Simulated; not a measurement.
# ZnP2O6 (C2/c): V_O (site 1), q = −1, part 2 of 2

Wanted: the geometry of V_O (site 1) at charge −1 in ZnP2O6 (C2/c), and the states that it brings. We take a cell of 72 host atoms with 1 O taken out.

Plane-wave PAW DFT, PBEsol and LDA; relaxation and single points of a defect supercell at fixed charge in a uniform background.

So far: The starting structure; Geometry, PBEsol.

## Step 2: Geometry, PBEsol (continued)

Level of this step: plane-wave PAW DFT, PBEsol; relaxation of all atoms of a defect supercell at fixed charge in a uniform background.

The steps of the relaxation (22 of 23):

| step | energy less that of the first step (eV) | largest force component (eV/Å) |
| --- | --- | --- |
| 1 | 0.0000 | 4.8549 |
| 2 | -1.6500 | 3.0269 |
| 3 | -2.6216 | 0.5084 |
| 4 | -2.8697 | 0.3685 |
| 5 | -2.9276 | 0.2541 |
| 6 | -2.9800 | 0.2491 |
| 7 | -2.9924 | 0.1271 |
| 8 | -2.9993 | 0.1907 |
| 9 | -3.0105 | 0.0962 |
| 10 | -3.0238 | 0.1875 |
| 11 | -2.9950 | 0.4419 |
| 13 | -3.0933 | 0.3154 |
| 14 | -3.1257 | 0.2527 |
| 15 | -3.0744 | 0.2603 |
| 16 | -3.1394 | 0.2402 |
| 17 | -3.1510 | 0.1061 |
| 18 | -3.1358 | 0.2710 |
| 19 | -3.1555 | 0.0839 |
| 20 | -3.1553 | 0.0933 |
| 21 | -3.1571 | 0.0440 |
| 22 | -3.1510 | 0.1062 |
| 23 | -3.1577 | 0.0179 |

Relaxation steps 11, 15, 18, 20, 22 were tried and not accepted.

The atoms that moved most (Å, from the sites as typed, ahead of the random displacement):

```
atom      dx      dy      dz  length
 P13  -0.401  -0.108  -0.265   0.493
 O29  -0.268  -0.094  -0.198   0.346
 O38  -0.028  -0.158  -0.274   0.317
 O50   0.161   0.017   0.145   0.217
 O59   0.028  -0.214  -0.010   0.216
 Zn1  -0.136   0.132  -0.008   0.189
 Zn6   0.131  -0.067   0.103   0.180
 O28   0.075  -0.104  -0.100   0.162
```

The largest force component ends at 0.0179 eV/Å, within the tolerance of 0.02 eV/Å. The energy fell by 3.16 eV, counted from the randomly displaced start.

Neighbours of the ideal centre at the end:

| atom | distance (Å) |
| --- | --- |
| P13 | 1.080 |
| Zn6 | 1.925 |
| Zn3 | 2.315 |
| O29 | 2.402 |
| O61 | 2.433 |
| O67 | 2.691 |
| O50 | 2.751 |
| O70 | 2.754 |

## Step 3: Levels and charges at this geometry

Defect states can disperse in a cell of this size, so the energy is taken again at a 2×2×2 shifted mesh, on the relaxed structure. This run also reports how far each state near the gap is spread, and the spin density at the nuclei.

The sampling is now a 2×2×2 shifted mesh.

File qm1_M1.point/input.yaml:

```yaml
crystal:
  checkpoint: "../qm1_M1.relax.run"
  host: checkpoint
total_charge: -1
basis:
  ecutwfc: 420
  xc_grid: 2
hamiltonian:
  xc: pbesol
kpoints:
  mp_grid: { grid: [2, 2, 2], shift: [0.5, 0.5, 0.5] }
magnetization:
  spin_polarized: true
  initial_magnetization: 1
  spin_locking: { lock_magnetization: hard }
scf:
  occupations: { method: fermi_dirac, width: 0.01 }
  max_iter: 100
output:
  forces: true
  eigenvalues: true
  charged_corrections:
    epsilon: [2.92, 3.0, 2.95]
    static_epsilon: [[6.07, 0.0, -0.33], [0.0, 7.97, 0.0], [-0.33, 0.0, 7.91]]
    defect_position: [0.479477, 0.676018, 0.447377]
  eigenstates: { localisation: true }
  populations: true
  efg: {}
checkpoint:
  read: "../qm1_M1.relax.run"
  write: "../qm1_M1.point.run"
  compress: false
  write_wavefunctions: false
  write_every: 100000
```

On the command line:

```bash
$ dft run input.yaml --threads 4 --pin off --max-ram 7536MiB --backend cpu --events-out ev --progress --plain --runs-dir out
```

Numbers of over 12 decimals in the logs are rounded to 6 here.

The program printed:

```text
[...]
crystal.checkpoint: the structure is that of <dir>, a `relax` run, at its step 23: its result, under pbesol at a charge of -1 e; 71 atoms read, 0 with a starting moment; crystal.structure_sha256 for this input is
[...]
Crystal: 71 atoms, lattice volume = 823.122 Å³
Basis set: ecut = 420 eV, 16069 PW (Γ), exchange–correlation on 144×128×180 points (8 copies of the dense FFT grid, shifted against one another)
Bands: 301, of which v1, the nominal top of the filled ones, is band 230 counted from 1 (229 counted from 0)
Symmetry: 1 space group operations
[...]
k-points: 4 of 8 (time reversal used)
[...]
Stability of the state it starts from, as read at its close in the collinear treatment: not read negative (Ritz values of 1 − χ₀K, real part plus size of imaginary part, from 1.0 to 1.0, by its mixing steps under no symmetry); [...]
Starting moments: Σ|m| = 1 μB on 71 of 71 sites; this step starts from the density that it was given
[...]
iter 1 solved again at ethr=3.25e-7 eV; its pass at ethr=3.10e-3 eV (dr2=1.49e-3 eV) is discarded
[...]
SCF iter   7: F=-64464.592477 eV  HF=-64464.592477 eV  |F-HF|=4.02e-9  |Δ(HF+E_count)|=   7.79e-9  Δρ=5.45e-7 (↑5.45e-7 ↓5.19e-7)  dr2=7.73e-9  dr2_m=1.18e-10  M=1.000 μB ∫|m|=1.058 μB  ethr=7.91e-12  ⟨swp⟩=3.1  Hψ=5601  notcnv=0
SCF 1 converged in 7 iterations: F = -64464.592477 eV  dr2 = 7.73e-9
[...]
SCF converged after 7 iterations
[...]
Magnetization: 1.0000 μB (230.0000 up, 229.0000 down)
Absolute magnetization: 1.0614 μB (∫|ρ↑−ρ↓|, with the PAW one-centre terms)
[...]
Per-site moments (μB) at R_I (Å): [(0.00107288, 0.812085), (0.000281362, 0.814701), (0.0011012, 0.817123), [... 68 left out ...]
Free energy (F): -64464.592477 eV
[...]
Internal energy: -64464.592477 eV  (E = F + TS)
E sigma→0 (E₀):  -64464.592477 eV
Fermi energy:    8.422951 (↑ 8.792549, ↓ 6.796422) eV
[...]
--- Forces (eV/Å), atoms counted from 1 ---
  atom   1  Zn    -0.00814265     0.00335931     0.00198233
  atom   2  Zn    -0.00414973    -0.00216416     0.00010750
  atom   3  Zn     0.00114836    -0.00367601     0.00231878
  [... 2 atoms left out ...]
  atom   6  Zn     0.01235874     0.00670294     0.02027848
  [... 6 atoms left out ...]
  atom  13  P     -0.02622710    -0.01058072    -0.03791369
  [... 14 atoms left out ...]
  atom  28  O     -0.00985639     0.00844100     0.01562166
  atom  29  O      0.01740455    -0.01714319    -0.00872107
  [... 13 atoms left out ...]
  atom  43  O      0.00232559     0.00706805     0.01060406
  [... 6 atoms left out ...]
  atom  50  O      0.00546351     0.00692567     0.01197443
  [... 10 atoms left out ...]
  atom  61  O      0.00516014     0.00335161     0.01013913
  [... 5 atoms left out ...]
  atom  67  O      0.00795318     0.00113530     0.00197081
  [... 2 atoms left out ...]
  atom  70  O      0.00300082    -0.00052477    -0.00921820
  [... 1 atom left out ...]
  max |Σ_I F_I| component: 2.72e-5 eV/Å
--- PAW observables at the nuclei: V_zz in 10²¹ V/m², potentials from the cell's mean, atoms counted from 1 ---
  [... 4 lines on atoms farther from the defect left out ...]
  atom   3  Zn V_zz =    -5.009202   η = 0.9500   by run symmetry: allowed
            electrostatic potential = -3941.591719 V   contact ρ = 166244.226855 e/Å³   contact ρ_s (e/Å³): all electrons +0.074081, valence +0.073976
  [... 4 lines on atoms farther from the defect left out ...]
  atom   6  Zn V_zz =    -3.714549   η = 0.3541   by run symmetry: allowed
[...]
atom  13  P  V_zz =   +11.012904   η = 0.6446   by run symmetry: allowed
[...]
atom  28  O  V_zz =    +9.884341   η = 0.2554   by run symmetry: allowed
[...]
atom  29  O  V_zz =   +10.108589   η = 0.1891   by run symmetry: allowed
[...]
atom  43  O  V_zz =    +9.162910   η = 0.4510   by run symmetry: allowed
[...]
atom  50  O  V_zz =    +8.031951   η = 0.6196   by run symmetry: allowed
[...]
atom  61  O  V_zz =   +12.138896   η = 0.5046   by run symmetry: allowed
[...]
atom  67  O  V_zz =    +9.422786   η = 0.4982   by run symmetry: allowed
[...]
atom  70  O  V_zz =    +9.554757   η = 0.7659   by run symmetry: allowed
[...]
--- Charged-cell corrections in eV (Makov–Payne, q = -1.000 e, ε = [2.920, 3.000, 2.950] of the electrons, [[6.070, 0.000, -0.330], [0.000, 7.970, 0.000], [-0.330, 0.000, 7.910]] with the ions) ---
[...]
F Makov-Payne    = n/a  (the rows are of the electrons' constant alone; dft place-levels tells what screens the charge)
[...]
--- Band table (eV; the first three rows and the last of 8) ---
[...]
[... further k-points left out ...]
--- Löwdin populations: 71 sites ---
  site symbol       q [e]    m [muB]
     0     Zn     10.4967    -0.0000
     1     Zn     10.4842     0.0004
     2     Zn     10.4985     0.0023
  [... 2 atoms left out ...]
     5     Zn     10.6814     0.1607
  [... 6 atoms left out ...]
    12      P      4.0915     0.4636
  [... 14 atoms left out ...]
    27      O      6.8691     0.0012
    28      O      6.8695     0.0689
  [... 13 atoms left out ...]
    42      O      6.9015     0.0001
  [... 6 atoms left out ...]
    49      O      6.7709     0.1003
  [... 10 atoms left out ...]
    60      O      6.6993     0.0126
  [... 5 atoms left out ...]
    66      O      6.8900     0.0056
  [... 2 atoms left out ...]
    69      O      6.9405     0.0029
  [... 1 atom left out ...]
  spilling = 0.015381 (of n_electrons = 459.000000)
```

Elapsed: 2.7 min, on 4 threads of Arm Neoverse V2, shared host; peak memory 5 GiB.

Under PBEsol at a 2×2×2 shifted mesh the largest force component on this structure is 0.04 eV/Å.

States next to the filling edge at the first k-point, on the run's own zero (eigenstates.tsv). The participation number counts the atoms that a state is spread over, of 71; bands count from 0.

| spin | band | energy (eV) | occupation | participation | largest share on | share |
| --- | --- | --- | --- | --- | --- | --- |
| down | 223 | 4.056 | 1.00 | 25.4 | O29 | 0.12 |
| down | 224 | 4.106 | 1.00 | 23.4 | O69 | 0.09 |
| down | 225 | 4.163 | 1.00 | 18.7 | O70 | 0.15 |
| down | 226 | 4.332 | 1.00 | 9.3 | O70 | 0.21 |
| down | 227 | 4.626 | 1.00 | 8.8 | O50 | 0.25 |
| down | 228 | 4.833 | 1.00 | 6.3 | O50 | 0.30 |
| down | 229 | 8.749 | 0.00 | 6.0 | P13 | 0.32 |
| down | 230 | 9.534 | 0.00 | 56.9 | Zn3 | 0.04 |
| down | 231 | 10.139 | 0.00 | 17.0 | Zn3 | 0.15 |
| down | 232 | 10.628 | 0.00 | 36.2 | P13 | 0.10 |
| down | 233 | 10.815 | 0.00 | 48.4 | P13 | 0.06 |
| up | 224 | 4.087 | 1.00 | 23.9 | O69 | 0.09 |
| up | 225 | 4.140 | 1.00 | 18.7 | O70 | 0.15 |
| up | 226 | 4.280 | 1.00 | 10.2 | O70 | 0.20 |
| up | 227 | 4.514 | 1.00 | 10.7 | O50 | 0.19 |
| up | 228 | 4.707 | 1.00 | 5.2 | O50 | 0.35 |
| up | 229 | 8.075 | 1.00 | 5.3 | P13 | 0.35 |
| up | 230 | 9.496 | 0.00 | 58.8 | Zn3 | 0.04 |
| up | 231 | 10.051 | 0.00 | 15.8 | Zn3 | 0.15 |
| up | 232 | 10.530 | 0.00 | 16.6 | P13 | 0.20 |
| up | 233 | 10.767 | 0.00 | 46.0 | P13 | 0.06 |
| up | 234 | 10.839 | 0.00 | 48.8 | Zn7 | 0.05 |

Under PBEsol at the first k-point of a 2×2×2 shifted mesh, the highest filled state is spin up, spread over 5 of 71 atoms, and the lowest empty one, 0.67 eV above it, is spin down, spread over 6 of 71 atoms.

Löwdin populations of the atoms near the centre, and their excess over far atoms of the same element, which can also hold differences between inequivalent host sites (the log counts sites from 0):

| atom | distance from the centre (Å) | electrons | excess |
| --- | --- | --- | --- |
| P13 | 1.08 | 4.092 | 1.256 |
| Zn6 | 1.92 | 10.681 | 0.196 |
| Zn3 | 2.32 | 10.498 | 0.013 |
| O29 | 2.40 | 6.869 | 0.035 |
| O61 | 2.43 | 6.699 | -0.135 |
| O67 | 2.69 | 6.890 | 0.056 |
| O50 | 2.75 | 6.771 | -0.063 |
| O70 | 2.75 | 6.941 | 0.106 |

The largest moments in the atoms' spheres: P13 0.08, O50 0.08, Zn6 0.06, O29 0.05, O38 0.03, O69 0.01 μB.

Isotropic hyperfine couplings from the contact spin densities (Fermi contact term with core polarisation, no dipolar part), the largest:

| atom | isotope | distance from the centre (Å) | contact spin density (e/Å³) | A (MHz) |
| --- | --- | --- | --- | --- |
| P13 | 31P | 1.08 | 3.16 | 848.7 |
| Zn6 | 67Zn | 1.92 | 13.8 | 574.6 |
| O50 | 17O | 2.75 | 0.840 | -75.5 |
| O38 | 17O | 3.20 | 0.739 | -66.4 |
| P17 | 31P | 4.42 | 0.128 | 34.5 |
| O33 | 17O | 3.14 | 0.381 | -34.3 |
| O69 | 17O | 2.87 | 0.333 | -29.9 |
| P22 | 31P | 4.00 | 0.104 | 28.0 |
| O67 | 17O | 2.69 | 0.137 | -12.3 |
| P24 | 31P | 4.08 | 0.0394 | 10.6 |

## Step 4: Single point on the relaxed structure, LDA

LDA on the same structure is run to see how far the result rests on the functional, though not on the errors that semilocal functionals share; the sampling changes too, to one point at (¼, ¼, ¼), so differences hold both changes.

The sampling is now one point at (¼, ¼, ¼).

File qm1_M1.lda/input.yaml:

```yaml
crystal:
  checkpoint: "../qm1_M1.relax.run"
  host: checkpoint
total_charge: -1
basis:
  ecutwfc: 420
  xc_grid: 2
hamiltonian:
  xc: lda
kpoints:
  mp_grid: { grid: [1, 1, 1], shift: [0.25, 0.25, 0.25] }
magnetization:
  spin_polarized: true
  initial_magnetization: 1
  spin_locking: { lock_magnetization: hard }
scf:
  occupations: { method: fermi_dirac, width: 0.01 }
  max_iter: 100
output:
  forces: true
  eigenvalues: true
  charged_corrections:
    epsilon: [2.92, 3.0, 2.95]
    static_epsilon: [[6.07, 0.0, -0.33], [0.0, 7.97, 0.0], [-0.33, 0.0, 7.91]]
    defect_position: [0.479477, 0.676018, 0.447377]
checkpoint:
  write: "../qm1_M1.lda.run"
  compress: false
  write_wavefunctions: false
  write_every: 100000
```

The program printed:

```text
[...]
Crystal: 71 atoms, lattice volume = 823.122 Å³
Basis set: ecut = 420 eV, 16069 PW (Γ), exchange–correlation on 144×128×180 points (8 copies of the dense FFT grid, shifted against one another)
Bands: 301, of which v1, the nominal top of the filled ones, is band 230 counted from 1 (229 counted from 0)
Symmetry: 1 space group operations
[...]
k-points: 1
[...]
Starting moments: Σ|m| = 1 μB on 71 of 71 sites
[...]
SCF iter   1: F=—  HF=-63739.223960 eV  |F-HF|=—  |Δ(HF+E_count)|=         —  Δρ=5.96e-2 (↑5.86e-2 ↓5.96e-2)  dr2=1.10e2  dr2_m=1.22e-1  M=1.000 μB ∫|m|=1.049 μB  β_m=0.30  ethr=3.10e-3  ⟨swp⟩=7.0  Hψ=2984  notcnv=0  defer=16
[...]
--- Forces (eV/Å), atoms counted from 1 ---
  atom   1  Zn    -0.01154678    -0.01103227    -0.00494165
  atom   2  Zn     0.01120355    -0.00442315     0.01307889
  atom   3  Zn    -0.05391041     0.06919230     0.01055661
  [... 2 atoms left out ...]
  atom   6  Zn    -0.02064190    -0.03238050    -0.14435469
  [... 6 atoms left out ...]
  atom  13  P      0.34450876    -0.18307065     0.03214681
  [... 14 atoms left out ...]
  atom  28  O     -0.01298061     0.24923433     0.15547348
  atom  29  O      0.01843134     0.17804817    -0.12832158
  [... 13 atoms left out ...]
  atom  43  O     -0.29661711     0.05252271     0.03663237
  [... 6 atoms left out ...]
  atom  50  O     -0.32774424     0.16384932     0.15289307
  [... 10 atoms left out ...]
  atom  61  O     -0.23689438     0.08284003    -0.21871826
  [... 5 atoms left out ...]
  atom  67  O     -0.31426458    -0.00554619     0.04129468
  [... 2 atoms left out ...]
  atom  70  O      0.23079823    -0.02584018    -0.05584919
  [... 1 atom left out ...]
  max |Σ_I F_I| component: 2.68e-5 eV/Å
[...]
--- Band table (eV) ---
[...]
[key lines of the parts left out:]
SCF converged after 13 iterations
Magnetization: 1.0000 μB (230.0000 up, 229.0000 down)
Free energy (F): -63701.242309 eV
Fermi energy:    8.115552 (↑ 8.529155, ↓ 6.462665) eV
```

Elapsed: 45 s, on 4 threads; peak memory 2.6 GiB.

Under LDA at one point at (¼, ¼, ¼) the largest force component on this structure is 0.34 eV/Å, so it isn't at rest in these settings. Filled and empty levels lie 0.50 eV apart, against 0.67 eV under PBEsol at the same k-points.

The largest moments in the atoms' spheres: P13 0.08, O50 0.07, Zn6 0.07, O29 0.05, O38 0.03, O69 0.01 μB.

From the caveats of place-levels on the PBEsol run of this state at a 2×2×2 shifted mesh, each cut to its opening words:

- charge −1 (1 μB): it parts from the run at its places by a charge that spreads by about 1.4 Å along one vector (1.2 Å or more is wide), by its potential at epsilon [2.92, 3, [...]

## Step 5: What came out

| Property | Result |
| --- | --- |
| charge | −1 |
| total moment | 1.00 μB, locked in the input |
| energy gained in the first finished relaxation of this state as set up | 3.16 eV, from the randomly displaced start |
| largest displacement from the ideal sites (PBEsol) | 0.49 Å |
| atoms nearest to the centre (PBEsol) | P 1.08, Zn 1.92, Zn 2.32, O 2.40, O 2.43, O 2.69, O 2.75 Å |
| highest filled state at the first k-point | spin up, spread over 5 of 71 atoms |
| lowest empty state at the first k-point | 0.67 eV above it, spin down, spread over 6 of 71 atoms |
| largest contact hyperfine coupling | 849 MHz (31P, P13) |

In words: At charge −1 the cell relaxes by 3.16 eV from its start (a figure that depends in part on that start) in its first finished relaxation; after the last one (PBEsol) atoms stand up to 0.49 Å from the ideal sites; at the first k-point the highest filled state is spread over 5 of 71 atoms and the lowest empty one lies 0.67 eV above it. place-levels (PBEsol) holds charge −1 at 1 μB, and puts (0/−1) at 5.07 eV above the valence top, with a gap of 4.82 eV. The energy fell by 3.158 eV from the randomly displaced start; against the sites as typed, P13 ends farthest off, by 0.49 Å. Against a neutral run at the same places, place-levels reads the difference in charge as wide (1.41 Å where it is widest against the cell, wide from 1.20 Å); the carrier so read can be that of either run. Keep in mind: PBEsol makes the gap too small and tends to spread out bound carriers.

[Logs are printed without paths, hosts, clocks, repeated set-up lines and the standing remarks that a program may print on its own settings, such as how far it seeks lower states.]

[Hosts, paths, dates, database ids (printed as entryN), source tags and the programs' standing remarks are cut or masked in the printed files.]

[A defect's name tells the site on which it was built; relaxed atoms can leave that site.]

[For some hosts the program warned that the k-mesh of the response run may be too coarse for force constants and the static dielectric constant; such warnings are not shown here.]
